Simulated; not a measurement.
# CsBr (Pm-3m): Mg_Cs, q = 0, part 2 of 2

One charge state (0) of a substitutional impurity in CsBr (Pm-3m), run in a cell of 256 host atoms with 1 Cs taken out and 1 Mg put in.

Plane-wave PAW DFT, PBE; relaxation and single points of a defect supercell.

So far. Step 2 (The atoms on their starting sites, PBE): The largest moments in the atoms' spheres: Mg169 0.59, Br107 0.03, Br152 0.03, Br104 0.03, Br92 0.03, Br88 0.03 μB.

### 4. Single point

Level of this step: plane-wave PAW DFT, PBE; single point of a supercell.

The energy is taken again at one point at (¼, ¼, ¼), on the same structure. This run also reports how far each state near the gap is spread, and the spin density at the nuclei.

The sampling is now one point at (¼, ¼, ¼).

The input, q0_M1.quarter/input.yaml:

```yaml
crystal:
  checkpoint: "../q0_M1.relax.run"
  host: checkpoint
basis:
  ecutwfc: 420
  xc_grid: 2
hamiltonian:
  xc: pbe
kpoints:
  mp_grid: { grid: [1, 1, 1], shift: [0.25, 0.25, 0.25] }
magnetization:
  spin_polarized: true
  initial_magnetization: 1
  spin_locking: { lock_magnetization: hard }
scf:
  occupations: { method: fixed }
  max_iter: 60
output:
  forces: true
  charged_corrections:
    epsilon: 2.98
    static_epsilon: 12.14
    defect_position: [0.5, 0.5, 0.5]
  eigenvalues: true
  eigenstates: { localisation: true }
  efg: {}
checkpoint:
  read: "../q0_M1.relax.run"
  write: "../q0_M1.quarter.run"
  compress: false
  write_wavefunctions: false
  write_every: 100000
```

On the command line:

```sh
$ dft run input.yaml --threads 32 --pin off --max-ram 84787MiB --backend cuda --events-out ev --progress --plain --runs-dir out --max-vram 78GiB
```

Numbers of over 12 decimals in the logs are rounded to 6 here.

What it wrote:

```text
[...]
crystal.checkpoint: the structure is that of <dir>, a `relax` run, at its step 14: its result, under pbe at a charge of 0 e; 256 atoms read, 0 with a starting moment; crystal.structure_sha256 for this input is
Cs: output.efg is read without spin–orbit coupling, which moves field gradients at and beside such atoms by some per cent and up to a factor of two; PAW files take it under magnetization.noncollinear and magnetization.spin_orbit
[...]
GPU FFT provider: cuFFT
GPU libraries: cuBLAS 13.8.1, cuFFT 12.4.0, cuSOLVER 12.3.2
[...]
Crystal: 256 atoms, lattice volume = 10803.262 Å³
Basis set: ecut = 420 eV, 211375 PW (Γ), exchange–correlation on 360×360×360 points (8 copies of the dense FFT grid, shifted against one another)
Bands: 1281, of which v1, the nominal top of the filled ones, is band 1025 counted from 1 (1024 counted from 0)
Symmetry: 1 space group operations
[...]
SCF converged after 4 iterations
[...]
Magnetization: 1.0000 μB (1025.0000 up, 1024.0000 down)
Absolute magnetization: 1.0323 μB (∫|ρ↑−ρ↓|, with the PAW one-centre terms)
[...]
Per-site moments (μB) at R_I (Å): [(4.143099711836962e-7, 1.558367), (1.726123270189791e-6, 1.559949), (1.0002568860589322e-6, 1.559949), [... 6 left out ...]
Free energy (F): -1078808.010372 eV
[...]
Internal energy: -1078808.010372 eV  (E = F + TS)
E sigma→0 (E₀):  -1078808.010372 eV
Fermi energy:    5.176619 (↑ 5.176619, ↓ 2.525092) eV
[...]
--- Forces (eV/Å), atoms counted from 1 ---
  atom   1  Cs     0.00091918    -0.00058260    -0.00143050
  atom   2  Cs     0.00236401    -0.00201285    -0.00141680
  [... 4 atoms left out ...]
  [... 250 more lines of this table ...]
  max |Σ_I F_I| component: 4.42e-5 eV/Å
--- PAW observables at the nuclei: V_zz in 10²¹ V/m², potentials from the cell's mean, atoms counted from 1 ---
  [...]
--- Band table (eV) ---
[...]
```

Wall time 70 s (1 × NVIDIA GB200 with 32 threads of Arm Neoverse V2, shared host); peak memory 13 GiB.

Under PBE at one point at (¼, ¼, ¼) the largest force component on this structure is 0.01 eV/Å.

From eigenstates.tsv, first k-point; energies on the run's zero. The participation number counts the atoms that a state is spread over, of 256; bands count from 0.

```csv
spin,band,energy (eV),occupation,participation,largest share on,share
down,1018,2.489,1.00,45.1,Br152,0.08
down,1019,2.506,1.00,76.5,Br152,0.05
down,1020,2.509,1.00,60.3,Br152,0.05
down,1021,2.518,1.00,75.9,Br215,0.04
down,1022,2.520,1.00,50.6,Br215,0.08
down,1023,2.525,1.00,59.7,Br152,0.06
down,1024,6.151,0.00,3.5,Mg169,0.52
down,1025,6.901,0.00,225.1,Mg169,0.02
down,1026,7.350,0.00,244.5,Mg169,0.01
down,1027,7.528,0.00,112.6,Mg169,0.05
down,1028,7.546,0.00,214.3,Cs125,0.01
up,1019,2.505,1.00,81.2,Br152,0.04
up,1020,2.508,1.00,63.6,Br152,0.05
up,1021,2.518,1.00,77.1,Br215,0.04
up,1022,2.520,1.00,51.5,Br215,0.08
up,1023,2.524,1.00,64.0,Br152,0.05
up,1024,5.177,1.00,2.6,Mg169,0.61
up,1025,6.874,0.00,249.4,Mg169,0.01
up,1026,7.306,0.00,49.1,Mg169,0.12
up,1027,7.412,0.00,25.8,Mg169,0.17
up,1028,7.545,0.00,217.1,Cs125,0.01
up,1029,7.557,0.00,222.0,Mg169,0.01
```

Under PBE at one point at (¼, ¼, ¼), the highest filled state is spin up, spread over 3 of 256 atoms, and the lowest empty one, 0.97 eV above it, is spin down, spread over 3 of 256 atoms.

The largest moments in the atoms' spheres: Mg169 0.24, Br92 0.04, Br104 0.04, Br107 0.03, Br171 0.02, Br88 0.01 μB.

Isotropic hyperfine couplings from the contact spin densities (Fermi contact term with core polarisation, no dipolar part), the largest:

```csv
atom,isotope,distance from the centre (Å),contact spin density (e/Å³),A (MHz)
Mg169,25Mg,1.17,7.70,-312.4
Br104,79Br,3.39,1.28,213.6
Br92,79Br,3.42,1.27,211.8
Br107,79Br,3.56,0.950,158.3
Br171,79Br,3.76,0.522,86.9
Br88,79Br,4.00,0.167,27.8
Br155,79Br,4.00,0.125,20.9
Br167,79Br,4.00,0.124,20.6
Br152,79Br,4.01,0.103,17.2
Cs150,133Cs,3.86,0.119,10.4
```

### 5. What came out

| Quantity | Value |
| --- | --- |
| charge | 0 |
| total moment | 1.00 μB, locked in the input |
| energy gained in the first finished relaxation of this state as set up | 0.94 eV, from the randomly displaced start |
| largest displacement from the ideal sites | 1.17 Å |
| neighbours of Mg169 | Br 2.78, Br 2.81, Br 2.84, Br 3.44, Cs 3.74, Cs 4.26, Cs 4.27 Å |
| move of Mg169 off its site | 1.17 Å |
| largest moment in an atom's sphere (PBE, zone centre alone, ideal sites) | 0.59 μB on Mg169, 0.0 Å from the centre |
| highest filled state at the first k-point | spin up, spread over 3 of 256 atoms |
| lowest empty state at the first k-point | 0.97 eV above it, spin down, spread over 3 of 256 atoms |
| largest moment in an atom's sphere | 0.24 μB on Mg169, 1.2 Å from the centre |
| largest contact hyperfine coupling | -312 MHz (25Mg, Mg169) |

**Reading.** At charge 0 the cell relaxes by 0.94 eV from its start (a figure that depends in part on that start) in its first finished relaxation; after the last one (PBE) atoms stand up to 1.17 Å from the ideal sites; at the first k-point the highest filled state is spread over 3 of 256 atoms and the lowest empty one lies 0.97 eV above it. Counted from the ideal sites, the relaxation gains 0.59 eV. Under PBE, the energy fell by 0.938 eV from the randomly displaced start; against the sites as typed, Mg169 ends farthest off, by 1.17 Å, once the mean shift is taken out. Limits: one k-point off the zone centre stands for the whole zone; PBE makes the gap too small and tends to spread out bound carriers; spin–orbit coupling, which can matter with heavy atoms, is left out.

[Logs are printed without paths, hosts, clocks, repeated set-up lines and the standing remarks that a program may print on its own settings, such as how far it seeks lower states.]

[Hosts, paths, dates, database ids (printed as entryN), source tags and the programs' standing remarks are cut or masked in the printed files.]

[A defect's name tells the site on which it was built; relaxed atoms can leave that site.]

[For some hosts the program warned that the k-mesh of the response run may be too coarse for force constants and the static dielectric constant; such warnings are not shown here.]
